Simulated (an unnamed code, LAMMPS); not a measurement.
# Settings and their price: aqueous Ca2+ and triflate, 1.2 mol of salt per kg of water at 300 K (152 atoms)

Density of this cell: 1.21 g/cm³. The cell holds 152 atoms: 51 O, 2 S, 2 C, 6 F, 90 H and 1 Ca. Its edges and angles: a = 11.629 Å, b = 11.629 Å, c = 11.629 Å, α = 90.0°, β = 90.0°, γ = 90.0°. 45 H2O, 1 Ca2+, 2 triflate placed at random, at 1.21 g/cm³; overlaps pushed apart, then 10 ps at 420 K with divalent ions of Li, Roberts, Chakravorty and Merz (J. Chem. Theory Comput. 9, 2733 (2013)); MMFF94 bonds, angles, torsions, charges and radii (Halgren, J. Comput. Chem. 17, 490 (1996)) in harmonic and 12-6 forms; SPC/E water (Berendsen, Grigera and Straatsma, J. Phys. Chem. 91, 6269 (1987)). Snapshot after 20 ps at 300 K and fixed volume.

Geometry: as built.

Reference run: Kohn-Sham DFT, PBE+D4, PAW (set soft_2), plane waves (unnamed code), cutoff 420 eV, Γ point, fixed occupations.

```
r.m.s. force component                           : 0.6615 eV/Å
pressure                                         : -1.558 GPa
gap (highest filled to lowest empty level) : 3.213 eV
SCF cycles                                       : 10
time                                             : 30 s on 4 threads of Arm Neoverse V1, shared host
```

Q: Estimate how much each variant changes the results, and its time and memory.
- cutoff 250 eV
- accuracy high
- functional BLYP+D4
- own harder PAW set (1050 eV)

Differences are against the plane-wave reference (Kohn-Sham DFT, PBE+D4, PAW (set soft_2), plane waves), whose r.m.s. force component is 0.661 eV/Å. Energies are set beside the reference only for runs with its functional, potentials and electron count. The program adds a Pulay correction for the finite basis to its stress, so pressure follows the cutoff otherwise than in a code without one. Times are for 4 threads of Arm Neoverse V1, shared host. The reference's time includes ELF and grids, which some other runs skip.

```
                         run  Δ force, r.m.s. (meV/Å)  share of r.m.s. force (%)  Δ energy (meV/atom)  Δ pressure (GPa)  Δ gap (eV)  cycles     time  host memory (GiB)
                   reference                        -                          -                    -                 -           -      10     30 s                2.0
               cutoff 250 eV                      188                       28.4                  832            -0.889      -0.140      11     18 s                1.1
               accuracy high                     0.02                     0.0031                    0            1.0e-4           0      12     31 s                2.1
          functional BLYP+D4                     59.5                       8.99                    -             0.239     -0.0344      19     54 s                2.0
own harder PAW set (1050 eV)                     12.1                       1.83                    -            -0.052      0.0099      12  1.9 min                7.6
```

Among the changes of functional, dispersion, potentials or spin set against this reference, functional BLYP+D4 moves the forces most, by 59 meV/Å r.m.s. (9.0 %). Among numerical settings the force difference runs from 0.02 meV/Å (accuracy high) to 188 meV/Å (cutoff 250 eV). 

[Logs are printed without paths, hosts, clocks, repeated set-up lines and the standing remarks that a program may print on its own settings, such as how far it seeks lower states.]

[Hosts, paths, dates, database ids (printed as entryN), source tags and the programs' standing remarks are cut or masked in the printed files.]

[The MMFF94 radii named for the starting cell were scaled by 0.96; in molecules described by MMFF94, hydrogen bound to N, O or S took a small fixed 12-6 site in their place.]
